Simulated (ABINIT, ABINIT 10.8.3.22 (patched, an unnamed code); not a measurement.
# RbH (Fm-3m): G0W0 with ABINIT, start to end

How does a plane-wave GW calculation on RbH (Fm-3m) run from the first input to the gap?

Method: LDA and many-body steps on it, plane waves, in ABINIT 10.8.3.22 (patched build).

The database entry behind the starting cell differs from later determinations by our own check (0.1 to 0.3 % short, probably kX units), so it need not match the best structure at ambient conditions.

## (1) The starting structure

Symmetry: Fm-3m, No. 225, cubic system. The conventional cell has a = 6.037 Å, b = 6.037 Å, c = 6.037 Å, α = 90.00°, β = 90.00°, γ = 90.00°. Rb has 6 H at 3.02 Å nearest. Nearest to H lie 6 Rb at 3.02 Å. Farther neighbours are not listed.

The cell and positions come from the Crystallography Open Database and are kept as given unless a step says otherwise.

## (2) Ground state

This step: ABINIT 10.8.3.22 (patched build); DFT, LDA, plane waves, norm-conserving pseudopotentials.

The ground-state density comes first.

run.abi reads:

```
acell 3*1.0 Angstrom
rprim 
  0.000000000000 3.018500000000 3.018500000000
  3.018500000000 0.000000000000 3.018500000000
  3.018500000000 3.018500000000 0.000000000000
ntypat 2
znucl 37 1
natom 2
typat 1 2
xred 
  0.000000000000 0.000000000000 0.000000000000
  0.500000000000 0.500000000000 0.500000000000
pp_dirpath "pseudos"
pseudos "Rb.upf, H.upf"
ecut 31
ngkpt 6 6 6
nshiftk 1
shiftk 0 0 0
kptopt 1
chksymbreak 0
nband 10
occopt 1
tolvrs 1e-10
nstep 60
prtwf 0
optforces 0
optstress 0
indata_prefix "in"
outdata_prefix "out"
tmpdata_prefix "tmp"
```

Run with:

```bash
abinit run.abi > log
```

Numbers of over 12 decimals in the logs are rounded to 6 here.

The program printed:

```text
.Version 10.8.3.22 of ABINIT. v10.8.2 released Aug 2026.

 Symmetries : space group Fm -3 m (#225); Bravais cF (face-center cubic)
================================================================================
 Values of the parameters that define the memory need of the present run
     intxc =       0    ionmov =       0      iscf =       7    lmnmax =       6
     lnmax =       6     mgfft =      45  mpssoang =       3    mqgrid =    3001
     natom =       2  nloc_mem =       1    nspden =       1   nspinor =       1
    nsppol =       1      nsym =      48    n1xccc =    2501    ntypat =       2
    occopt =       1   xclevel =       1
-    mband =          10        mffmem =           1         mkmem =          16
       mpw =        3076          nfft =       91125          nkpt =          16
================================================================================
  Rough estimation (10% accuracy) of disk space for files :
================================================================================

--------------------------------------------------------------------------------
------------- Echo of variables that govern the present computation ------------
--------------------------------------------------------------------------------
 -outvars: echo values of preprocessed input variables --------
            acell      1.8897261259E+00  1.8897261259E+00  1.8897261259E+00 Bohr

      chksymbreak           0
             ecut      3.10000000E+01 Hartree
-          fftalg         112

              ixc       -1012
              kpt      0.00000000E+00  0.00000000E+00  0.00000000E+00
                       1.66666667E-01  0.00000000E+00  0.00000000E+00
                       3.33333333E-01  0.00000000E+00  0.00000000E+00
                       5.00000000E-01  0.00000000E+00  0.00000000E+00
                       1.66666667E-01  1.66666667E-01  0.00000000E+00
                       3.33333333E-01  1.66666667E-01  0.00000000E+00
                       5.00000000E-01  1.66666667E-01  0.00000000E+00
                      -3.33333333E-01  1.66666667E-01  0.00000000E+00
                      -1.66666667E-01  1.66666667E-01  0.00000000E+00
   [... 5 further rows ...]
                      -3.33333333E-01  3.33333333E-01  1.66666667E-01
                      -3.33333333E-01  5.00000000E-01  1.66666667E-01
         kptrlatt        6    0    0      0    6    0      0    0    6
          kptrlen      4.84012186E+01
P           mkmem          16
            natom           2
            nband          10
            ngfft          45      45      45
             nkpt          16
            nstep          60
             nsym          48
           ntypat           2
              occ      2.000000  2.000000  2.000000  2.000000  2.000000  0.000000
                       0.000000  0.000000  0.000000  0.000000
        optforces           0
        optstress           0
            prtwf           0
            rprim      0.0000000000E+00  3.0185000000E+00  3.0185000000E+00
[...]
spgroup         225

           tolvrs      1.00000000E-10

             xred      0.0000000000E+00  0.0000000000E+00  0.0000000000E+00
[...]
znucl       37.00000    1.00000

================================================================================

 chkinp: Checking input parameters for consistency.

================================================================================
== DATASET  1 ==================================================================
-   mpi_nproc: 1, omp_nthreads: -1 (-1 if OMP is not activated)

--- !DatasetInfo
iteration_state: {dtset: 1, }
dimensions: {natom: 2, nkpt: 16, mband: 10, nsppol: 1, nspinor: 1, nspden: 1, mpw: 3076, }
cutoff_energies: {ecut:  31.0, pawecutdg:  -1.0, }
electrons: {nelect:   1.00000000E+01, charge:   0.00000000E+00, occopt:   1.00000000E+00, tsmear:   1.00000000E-02, }

 Real(R)+Recip(G) space primitive vectors, cartesian coordinates (Bohr,Bohr^-1):
 R(1)=  0.0000000  5.7041383  5.7041383  G(1)= -0.0876557  0.0876557  0.0876557
 R(2)=  5.7041383  0.0000000  5.7041383  G(2)=  0.0876557 -0.0876557  0.0876557
 R(3)=  5.7041383  5.7041383  0.0000000  G(3)=  0.0876557  0.0876557 -0.0876557
 Unit cell volume ucvol=  3.7119331E+02 bohr^3
 Angles (23,13,12)=  6.00000000E+01  6.00000000E+01  6.00000000E+01 degrees

 getcut: wavevector=  0.0000  0.0000  0.0000  ngfft=  45  45  45
         ecut(hartree)=     31.000   => boxcut(ratio)=   2.17621

--- Pseudopotential description ------------------------------------------------
- Rb Generated using ONCVPSP code by D. R. Hamann
- 37.00000   9.00000  180309                  znucl, zion, pspdat
12 -1012 2 -1 2226                            pspcod,pspxc,lmax,lloc,mmax
     nproj     2     2     2
  pspatm : epsatm=   34.43095479
         --- l  ekb(1:nproj) -->
[...]
pspatm: atomic psp has been read  and splines computed

- H Generated using ONCVPSP code by D. R. Hamann
-  1.00000   1.00000  180309                  znucl, zion, pspdat
12 -1012 1 -1 1180                            pspcod,pspxc,lmax,lloc,mmax
     nproj     2     1     0
  pspatm : epsatm=    0.35439867
         --- l  ekb(1:nproj) -->
             0   -1.665338   -0.519510
             1   -0.275071
 pspatm: atomic psp has been read  and splines computed

   3.47853535E+02                                ecore*ucvol(ha*bohr**3)
--------------------------------------------------------------------------------

_setup2: Arith. and geom. avg. npw (full set) are    3060.986    3060.971

================================================================================

--- !BeginCycle
iteration_state: {dtset: 1, }
solver: {iscf: 7, nstep: 60, nline: 4, wfoptalg: 0, }
tolerances: {tolvrs: 1.00E-10, }

     iter   Etot(hartree)      deltaE(h)  residm     vres2
 ETOT  1  -27.669503584861    -2.767E+01 5.615E-02 1.836E+02
 ETOT  2  -27.695580894788    -2.608E-02 1.393E-03 1.113E+00
 ETOT  3  -27.695826677725    -2.458E-04 3.842E-04 3.076E-01
 ETOT  4  -27.695845128076    -1.845E-05 1.311E-04 5.161E-04
 ETOT  5  -27.695845149975    -2.190E-08 7.291E-05 8.949E-05
 ETOT  6  -27.695845156260    -6.285E-09 3.107E-05 1.949E-06
 ETOT  7  -27.695845156303    -4.323E-11 2.389E-05 2.950E-07
 ETOT  8  -27.695845156320    -1.679E-11 1.100E-05 2.323E-10
 ETOT  9  -27.695845156319     7.994E-13 8.053E-06 2.023E-12

 At SCF step    9       vres2   =  2.02E-12 < tolvrs=  1.00E-10 =>converged.

--- !ResultsGS
iteration_state: {dtset: 1, }
comment   : Summary of ground state results
lattice_vectors:
- [  0.0000000,   5.7041383,   5.7041383, ]
- [  5.7041383,   0.0000000,   5.7041383, ]
- [  5.7041383,   5.7041383,   0.0000000, ]
lattice_lengths: [   8.06687,    8.06687,    8.06687, ]
lattice_angles: [ 60.000,  60.000,  60.000, ] # degrees, (23, 13, 12)
lattice_volume:   3.7119331E+02
convergence: {deltae:  7.994E-13, res2:  2.023E-12, residm:  8.053E-06, diffor:  0.000E+00, }
etotal    :  -2.76958452E+01
entropy   :   0.00000000E+00
fermie    :  -2.02276083E-02
cartesian_stress_tensor: null
pressure_GPa: null
xred      :
- [  0.0000E+00,   0.0000E+00,   0.0000E+00, Rb]
- [  5.0000E-01,   5.0000E-01,   5.0000E-01,  H]
cartesian_forces: null
force_length_stats: {min: null, max: null, mean: null, }

 Integrated electronic density in atomic spheres:
 ------------------------------------------------
 Atom  Sphere_radius  Integrated_density
    1        2.00000          6.01092722
    2        2.00000          1.08745979
================================================================================

 ----iterations are completed or convergence reached----

 Mean square residual over all n,k,spin=   54.135E-09; max=  80.528E-07
 reduced coordinates (array xred) for    2 atoms
       0.000000000000      0.000000000000      0.000000000000
       0.500000000000      0.500000000000      0.500000000000
 rms dE/dt=  0.0000E+00; max dE/dt=  0.0000E+00; dE/dt below (all hartree)
    1       0.000000000000      0.000000000000      0.000000000000
    2       0.000000000000      0.000000000000      0.000000000000

 cartesian coordinates (angstrom) at end:
    1      0.000000     0.000000     0.000000
    2      3.018500     3.018500     3.018500
 length scales=  1.889726125908  1.889726125908  1.889726125908 bohr
              =  1.000000000000  1.000000000000  1.000000000000 angstroms
 prteigrs : about to open file out_EIG
 Fermi (or HOMO) energy (hartree) =  -0.02023   Average Vxc (hartree)=  -0.27963
 Eigenvalues (hartree) for nkpt=  16  k points:
 kpt#   1, nband= 10, wtk=  0.00463, kpt=  0.0000  0.0000  0.0000 (reduced coord)
  -0.98069   -0.38849   -0.38849   -0.38849   -0.09378    0.22017    0.22210    0.22210
   0.22210    0.29067
 prteigrs : prtvol=0 or 1, do not print more k-points.

--- !EnergyTerms
iteration_state     : {dtset: 1, }
comment             : Components of total free energy in Hartree
kinetic             :  7.76179790734984E+00
hartree             :  5.18620484812764E+00
xc                  : -7.34362867565801E+00
Ewald energy        : -1.73371445621375E+01
psp_core            :  9.37122321212421E-01
local_psp           : -1.56243138633674E+01
non_local_psp       : -1.27588313184647E+00
total_energy        : -2.76958451563195E+01
total_energy_eV     : -7.53642339957492E+02
band_energy         : -4.41867222934646E+00

== END DATASET(S) ==============================================================
================================================================================

 -outvars: echo values of variables after computation  --------
           etotal     -2.7695845156E+01
            nband          10
             nkpt          16
          spgroup         225
 [... the other variables as echoed above ...]

 Calculation completed.
```

Wall time 15 s (1 MPI rank of Arm Neoverse V1, shared host); peak memory 0.08 GiB.

Numbers from this step:

```yaml
total_energy: -753.6423 eV
gap: 2.536 eV
k_of_the_valence_top: 0.5, 0, 0
k_of_the_conduction_bottom: 0.5, 0, 0
least_direct_gap: 2.536 eV
```

The gap is direct, at (0.500, 0.000, 0.000).

[end of part 1 of 3]

[Paths, hosts, dates, memory and timing lines, banners, echoed tables and standing remarks are left out of the program output.]

[Logs are printed without paths, hosts, clocks, repeated set-up lines and the standing remarks that a program may print on its own settings, such as how far it seeks lower states.]

[Runs of the session that timed out or met a known fault of the program may be left out.]

[Hosts, paths, dates, database ids (printed as entryN), source tags and the programs' standing remarks are cut or masked in the printed files.]

[G0W0 gaps are taken among the corrected bands and points alone; a level outside them can change the order at an edge.]

[Where the unnamed code stands beside ABINIT at settings called matched, ABINIT's density can come from a denser mesh and the files from another edition; pairs whose starting gaps differed by over 0.03 eV were left out, so agreement reads better than it is.]
